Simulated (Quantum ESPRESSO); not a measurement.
# NiPS3: parallel and opposed starts

Wanted: the moments of NiPS3 and the energy of each order that was tried.

Method: LDA with U = 6 eV on Ni d (ortho-atomic projectors); plane waves with GBRV 1.5 LDA potentials, no spin-orbit coupling, in Quantum ESPRESSO 7.5.

**What experiment says.**

For NiPS3, monoclinic layered (earlier experiment), “The magnetic dynamics of NiPS3” (2022, arxiv:2207.07448) quotes earlier work: moment (ordered moment per Ni) 1.05 μB [Literature neutron diffraction value, quoted as input to a spin-flop field estimate].

**1. Starting point**

Symmetry: C2/m, No. 12, monoclinic system. Conventional cell: a = 5.820 Å, b = 10.084 Å, c = 6.896 Å, α = 90.00°, β = 106.22°, γ = 90.00°. Nearest to Ni lie 6 S at 2.43 to 2.44 Å. P has 3 S at 2.06 Å and 1 P at 2.18 Å nearest. Nearest to S lie 1 P at 2.06 Å and 2 Ni at 2.43 to 2.44 Å. Nearest to S lie 1 P at 2.06 Å and 2 Ni at 2.44 Å. Farther neighbours and most contacts between anions are not listed.

The cell comes from Materials Project 2023-11-01, a database of computed structures, and need not be the stable phase.

**2. Run 1 (ferro ++)**

The signs are those of the starting moments on the seeded atoms, the atoms that are given a moment.

The input, pw.in:

```
&CONTROL
  calculation = 'scf'
  prefix = 'pwscf'
  outdir = './tmp'
  pseudo_dir = './pseudo'
  disk_io = 'nowf'
/
&SYSTEM
  ibrav = 0
  nat = 10
  ntyp = 3
  ecutwfc = 40
  ecutrho = 280
  nbnd = 57
  occupations = 'smearing'
  smearing = 'fd'
  degauss = 0.00367493
  nspin = 2
  starting_magnetization(1) = 0.1111
  starting_magnetization(2) = 0
  starting_magnetization(3) = 0
/
&ELECTRONS
  conv_thr = 2d-08
  electron_maxstep = 150
  mixing_beta = 0.3
/
ATOMIC_SPECIES
Ni     58.6934 ni_lda_v1.4.uspp.F.UPF
P      30.9738 p_lda_v1.5.uspp.F.UPF
S      32.0600 s_lda_v1.4.uspp.F.UPF
CELL_PARAMETERS angstrom
   2.9097750000   -5.0420210000    0.0000000000
   2.9097750000    5.0420210000    0.0000000000
  -1.9263320000    0.0000000000    6.6214300000
ATOMIC_POSITIONS crystal
Ni      0.3331320000    0.6668680000    0.0000000000
Ni      0.6668680000    0.3331320000    0.0000000000
P       0.0552140000    0.0552140000    0.1648810000
P       0.9447860000    0.9447860000    0.8351190000
S       0.0762910000    0.4220480000    0.2292310000
S       0.5779520000    0.9237090000    0.7707690000
S       0.2695210000    0.2695210000    0.7706540000
S       0.7304790000    0.7304790000    0.2293460000
S       0.4220480000    0.0762910000    0.2292310000
S       0.9237090000    0.5779520000    0.7707690000
K_POINTS automatic
4 4 4 0 0 0
HUBBARD {ortho-atomic}
U Ni-3d 6.0000
```

The run is started by

```console
> OMP_NUM_THREADS=1 mpirun -n 4 pw.x -nk 4 -in pw.in > pw.out
```

Log:

```text
Program PWSCF v.7.5 starts

     Message from routine setup:
     using ibrav=0 with symmetry is DISCOURAGED, use correct ibrav instead

     K-points division:     npool     =       4
     Subspace diagonalization in iterative solution of the eigenvalue problem:

     G-vector sticks info
     --------------------
     sticks:   dense  smooth     PW     G-vecs:    dense   smooth      PW
     Sum        2347    1345    421               103791    44835    7719

     Using Slab Decomposition

     bravais-lattice index     =            0
     lattice parameter (alat)  =      11.0009  a.u.
     unit-cell volume          =    1311.1200 (a.u.)^3
     number of atoms/cell      =           10
     number of atomic types    =            3
     number of electrons       =        82.00
     number of Kohn-Sham states=           57
     kinetic-energy cutoff     =      40.0000  Ry
     charge density cutoff     =     280.0000  Ry
     scf convergence threshold =      2.0E-08
     mixing beta               =       0.3000
     number of iterations used =            8  plain     mixing
     Exchange-correlation=  SLA  PZ   NOGX NOGC
                           (   1   1   0   0   0   0   0)
     Hubbard projectors: ortho-atomic
     Hubbard parameters of DFT+U (Dudarev formulation) in eV:
     U(Ni-3d) =  6.0000

     Internal variables: lda_plus_u =T, lda_plus_u_kind = 0

     Internal variables: orbital_resolved =F, hub_pot_fix =F, apply_U = F

     celldm(1)=  11.000863  celldm(2)=   0.000000  celldm(3)=   0.000000
     celldm(4)=   0.000000  celldm(5)=   0.000000  celldm(6)=   0.000000

     crystal axes: (cart. coord. in units of alat)
               a(1) = (   0.499841  -0.866117   0.000000 )
               a(2) = (   0.499841   0.866117   0.000000 )
               a(3) = (  -0.330905   0.000000   1.137428 )

     reciprocal axes: (cart. coord. in units 2 pi/alat)
               b(1) = (  1.000319 -0.577289  0.291017 )
               b(2) = (  1.000319  0.577289  0.291017 )
               b(3) = ( -0.000000  0.000000  0.879177 )

     PseudoPot. # 1 for Ni read from file:
     ni_lda_v1.4.uspp.F.UPF
     Pseudo is Ultrasoft + core correction, Zval = 18.0
     Generated by new atomic code, or converted to UPF format
     Using radial grid of  865 points,  6 beta functions with:
                l(1) =   0
                l(2) =   0
                l(3) =   1
                l(4) =   1
                l(5) =   2
                l(6) =   2
     Q(r) pseudized with 10 coefficients,  rinner =    0.980   0.980   0.980
                                                       0.980   0.980

     PseudoPot. # 2 for P  read from file:
     p_lda_v1.5.uspp.F.UPF
     Pseudo is Ultrasoft + core correction, Zval =  5.0
     Generated by new atomic code, or converted to UPF format
     Using radial grid of  903 points,  6 beta functions with:
                l(1) =   0
                l(2) =   0
                l(3) =   1
                l(4) =   1
                l(5) =   2
                l(6) =   2
     Q(r) pseudized with  8 coefficients,  rinner =    1.300   1.300   1.300
                                                       1.300   1.300

     PseudoPot. # 3 for S  read from file:
     s_lda_v1.4.uspp.F.UPF
     Pseudo is Ultrasoft + core correction, Zval =  6.0
     Generated by new atomic code, or converted to UPF format
     Using radial grid of  907 points,  6 beta functions with:
                l(1) =   0
                l(2) =   0
                l(3) =   1
                l(4) =   1
                l(5) =   2
                l(6) =   2
     Q(r) pseudized with  8 coefficients,  rinner =    1.300   1.300   1.300
                                                       1.300   1.300

     atomic species   valence    mass     pseudopotential
     Ni               18.00    58.69340     Ni( 1.00)
     P                 5.00    30.97380     P ( 1.00)
     S                 6.00    32.06000     S ( 1.00)

     Starting magnetic structure
     atomic species   magnetization
     Ni              0.111
     P               0.000
     S               0.000

      4 Sym. Ops., with inversion, found

   Cartesian axes

     site n.     atom                  positions (alat units)
         1        Ni     tau(   1) = (   0.4998406   0.2890546   0.0000000  )
         2        Ni     tau(   2) = (   0.4998406  -0.2890546   0.0000000  )
         3        P      tau(   3) = (   0.0006365  -0.0000000   0.1875403  )
         4        P      tau(   4) = (   0.6681398  -0.0000000   0.9498877  )
         5        S      tau(   5) = (   0.1732364   0.2994662   0.2607338  )
         6        S      tau(   6) = (   0.4955399   0.2994662   0.8766942  )
         7        S      tau(   7) = (   0.0144219   0.0000000   0.8765634  )
         8        S      tau(   8) = (   0.6543544  -0.0000000   0.2608646  )
         9        S      tau(   9) = (   0.1732364  -0.2994662   0.2607338  )
        10        S      tau(  10) = (   0.4955399  -0.2994662   0.8766942  )

     number of k points=    24  Fermi-Dirac smearing, width (Ry)=  0.0037
                       cart. coord. in units 2pi/alat
        k(    1) = (   0.0000000   0.0000000   0.0000000), wk =   0.0156250
        k(    2) = (   0.0000000   0.0000000   0.2197941), wk =   0.0312500
        k(    3) = (   0.0000000   0.0000000  -0.4395883), wk =   0.0156250
        k(    4) = (   0.2500797   0.1443222   0.0727542), wk =   0.0625000
        k(    5) = (   0.2500797   0.1443222   0.2925483), wk =   0.0625000
        [... 19 further k-points ...]

     Dense  grid:   103791 G-vectors     FFT dimensions: (  60,  60,  72)

     Smooth grid:    44835 G-vectors     FFT dimensions: (  45,  45,  54)

     Check: negative core charge=   -0.000004
     Generating pointlists ...
     new r_m :   0.1724 (alat units)  1.8970 (a.u.) for type    1
     new r_m :   0.1457 (alat units)  1.6033 (a.u.) for type    2
     new r_m :   0.1457 (alat units)  1.6033 (a.u.) for type    3

     Initial potential from superposition of free atoms

     starting charge      77.9995, renormalised to      82.0000

     STARTING HUBBARD OCCUPATIONS:

     =================== HUBBARD OCCUPATIONS ===================
     ------------------------ ATOM    1 ------------------------
     Tr[ns(  1)] (up, down, total) =   5.00000  3.00000  8.00000
     Atomic magnetic moment for atom   1 =   2.00000
     [... lines left out ...]
     ------------------------ ATOM    2 ------------------------
     Tr[ns(  2)] (up, down, total) =   5.00000  3.00000  8.00000
     Atomic magnetic moment for atom   2 =   2.00000
     [... lines left out ...]
     Number of occupied Hubbard levels =   16.0000

     Atomic wfc used for Hubbard projectors are orthogonalized

     Starting wfcs are   58 randomized atomic wfcs

     Self-consistent Calculation

     iteration #  1     ecut=    40.00 Ry     beta= 0.30
     Davidson diagonalization with overlap
     ethr =  1.00E-02,  avg # of iterations =  5.9

     =================== HUBBARD OCCUPATIONS ===================
     ------------------------ ATOM    1 ------------------------
     Tr[ns(  1)] (up, down, total) =   4.39195  1.08523  5.47718
     Atomic magnetic moment for atom   1 =   3.30672
     [... lines left out ...]
     ------------------------ ATOM    2 ------------------------
     Tr[ns(  2)] (up, down, total) =   4.39195  1.08523  5.47718
     Atomic magnetic moment for atom   2 =   3.30672
     [... lines left out ...]
     Number of occupied Hubbard levels =   10.9544

     total energy              =    -853.54466820 Ry
     estimated scf accuracy    <      24.70642135 Ry

     total magnetization       =     6.24 Bohr mag/cell
     absolute magnetization    =     7.17 Bohr mag/cell

     iteration #  2     ecut=    40.00 Ry     beta= 0.30
     Davidson diagonalization with overlap
     ethr =  1.00E-02,  avg # of iterations =  3.0

     total energy              =    -860.33741618 Ry
     estimated scf accuracy    <      23.82711538 Ry

     total magnetization       =     0.37 Bohr mag/cell
     absolute magnetization    =     0.46 Bohr mag/cell

     iteration #  3     ecut=    40.00 Ry     beta= 0.30
     Davidson diagonalization with overlap
     ethr =  1.00E-02,  avg # of iterations =  2.0

     total energy              =    -861.27102417 Ry
     estimated scf accuracy    <       2.83684683 Ry

     total magnetization       =     3.20 Bohr mag/cell
     absolute magnetization    =     3.27 Bohr mag/cell

     [... further iterations left out ...]

     iteration # 15     ecut=    40.00 Ry     beta= 0.30
     Davidson diagonalization with overlap
     ethr =  5.11E-10,  avg # of iterations =  4.4

     total energy              =    -861.92461208 Ry
     estimated scf accuracy    <       0.00000043 Ry

     total magnetization       =     4.00 Bohr mag/cell
     absolute magnetization    =     4.10 Bohr mag/cell

     iteration # 16     ecut=    40.00 Ry     beta= 0.30
     Davidson diagonalization with overlap
     ethr =  5.11E-10,  avg # of iterations =  2.0

     total energy              =    -861.92461224 Ry
     estimated scf accuracy    <       0.00000005 Ry

     total magnetization       =     4.00 Bohr mag/cell
     absolute magnetization    =     4.10 Bohr mag/cell

     iteration # 17     ecut=    40.00 Ry     beta= 0.30
     Davidson diagonalization with overlap
     ethr =  5.87E-11,  avg # of iterations =  4.0

     total energy              =    -861.92461227 Ry
     estimated scf accuracy    <       0.00000003 Ry

     total magnetization       =     4.00 Bohr mag/cell
     absolute magnetization    =     4.10 Bohr mag/cell

     iteration # 18     ecut=    40.00 Ry     beta= 0.30
     Davidson diagonalization with overlap
     ethr =  3.74E-11,  avg # of iterations =  2.0

     Magnetic moment per site  (integrated on atomic sphere of radius R)
     atom   1 (R=0.172)  charge= 16.3886  magn=  1.4588
     atom   2 (R=0.172)  charge= 16.3886  magn=  1.4588
     atom   3 (R=0.146)  charge=  2.0973  magn=  0.0187
     atom   4 (R=0.146)  charge=  2.0973  magn=  0.0187
     atom   5 (R=0.146)  charge=  3.0672  magn=  0.0878
     atom   6 (R=0.146)  charge=  3.0672  magn=  0.0878
     atom   7 (R=0.146)  charge=  3.0673  magn=  0.0881
     atom   8 (R=0.146)  charge=  3.0673  magn=  0.0881
     atom   9 (R=0.146)  charge=  3.0672  magn=  0.0878
     atom  10 (R=0.146)  charge=  3.0672  magn=  0.0878

     End of self-consistent calculation

     =================== HUBBARD OCCUPATIONS ===================
     ------------------------ ATOM    1 ------------------------
     Tr[ns(  1)] (up, down, total) =   4.94443  3.49924  8.44367
     Atomic magnetic moment for atom   1 =   1.44518
     [... lines left out ...]
     ------------------------ ATOM    2 ------------------------
     Tr[ns(  2)] (up, down, total) =   4.94443  3.49924  8.44367
     Atomic magnetic moment for atom   2 =   1.44518
     [... lines left out ...]
     Number of occupied Hubbard levels =   16.8873

     [... lines left out ...]
     the Fermi energy is     6.6406 ev

!    total energy              =    -861.92461231 Ry
     estimated scf accuracy    <       0.00000001 Ry
     smearing contrib. (-TS)   =      -0.00000049 Ry
     internal energy E=F+TS    =    -861.92461182 Ry

     The total energy is F=E-TS. E is the sum of the following terms:
     one-electron contribution =    -816.24279675 Ry
     hartree contribution      =     438.57060096 Ry
     xc contribution           =    -132.53987712 Ry
     ewald contribution        =    -351.94062086 Ry
     Hubbard energy            =       0.22808195 Ry

     total magnetization       =     4.00 Bohr mag/cell
     absolute magnetization    =     4.10 Bohr mag/cell

     convergence has been achieved in  18 iterations

=------------------------------------------------------------------------------=
   JOB DONE.
=------------------------------------------------------------------------------=
```

Elapsed: 1.7 min, on 4 MPI ranks of AMD EPYC 9R14 (Zen 4), shared host; peak memory 1.1 GiB.

Spin moment in the atom's sphere by atom:

```csv
atom,spin moment in the atom's sphere (μB)
Ni1,1.46
Ni2,1.46
P3,0.02
P4,0.02
S5,0.09
S6,0.09
S7,0.09
S8,0.09
S9,0.09
S10,0.09
```

This step gave:

| Quantity | Value |
| --- | --- |
| smearing term TS | 6.68e-6 eV |
| magnetization | 4 μB |
| absolute magnetization | 4.096 μB |
| final state | ferromagnetic |

Spin density in the ac plane of the conventional cell at fractional y = 0.000, with atoms of P and S within 0.2 Å of it.

Ten even steps from '_' (-0.002 e/Å³) to '@' (0.050 e/Å³), each cell a mean:
```
..____......__________________..
..__..--**++--..__________......
____::**@@@@**::________........
____::--++++++::____............
::..----==::::..____....::------
::::====..__________......::--::
..::::::______________..........
........________________________
________________________________
________________________________
........________________........
..::::......____________::--::::
::----::......__________--==--::
::--::::....____..::--++==::....
____........____..==##****--____
........__________--##@@##--..__
....______________..::--::..__..
....__________________________..
```
Columns run along a (5.8 Å), rows up along c (6.9 Å), edges of the conventional cell, whose origin can differ from the input's. Atoms in or near the plane, at fractional coordinates: P at (0.06, 0.16), P at (0.94, 0.84), S at (0.27, 0.77), S at (0.73, 0.23).

Valence density in the ac plane of the conventional cell at fractional y = 0.000, with atoms of P and S within 0.2 Å of it. It is the smooth field of the valence electrons, not physical close to the nuclei.

Ten even steps from '_' (0.0 e/Å³) to '@' (1.2 e/Å³), each cell a mean:
```
**==::....::....__________..==**
++++----++++==::________..--====
--****####%%##--..______::====@@
++##@@####**##::______..--==--==
++**%%**####++..______..::==--==
::--**%%%%**--__________..::::::
__..--====::____________________
____......______________________
________________________________
________________________________
______________________..::::..__
........____________::++##++--..
------::..________::**%%##%%++--
==--==--..______..==####**%%##**
++##----..______..++##**##%%##**
======::..______..==##%%**++++++
**++--..________..::----::::--++
##==::..________............--++
```
Columns run along a (5.8 Å), rows up along c (6.9 Å), edges of the conventional cell, whose origin can differ from the input's. Atoms in or near the plane, at fractional coordinates: P at (0.06, 0.16), P at (0.94, 0.84), S at (0.27, 0.77), S at (0.73, 0.23).

(Continued in part 2 of 2.)

[Logs and program files are shortened in this print: banners, set-up blocks, solver, clock and traceback lines can be left out without a mark of their own.]

[Logs are printed without paths, hosts, clocks, repeated set-up lines and the standing remarks that a program may print on its own settings, such as how far it seeks lower states.]

[Hosts, paths, dates, database ids (printed as entryN), source tags and the programs' standing remarks are cut or masked in the printed files.]

[Where a cell is said to come from a database of computed structures, the database is the Materials Project.]
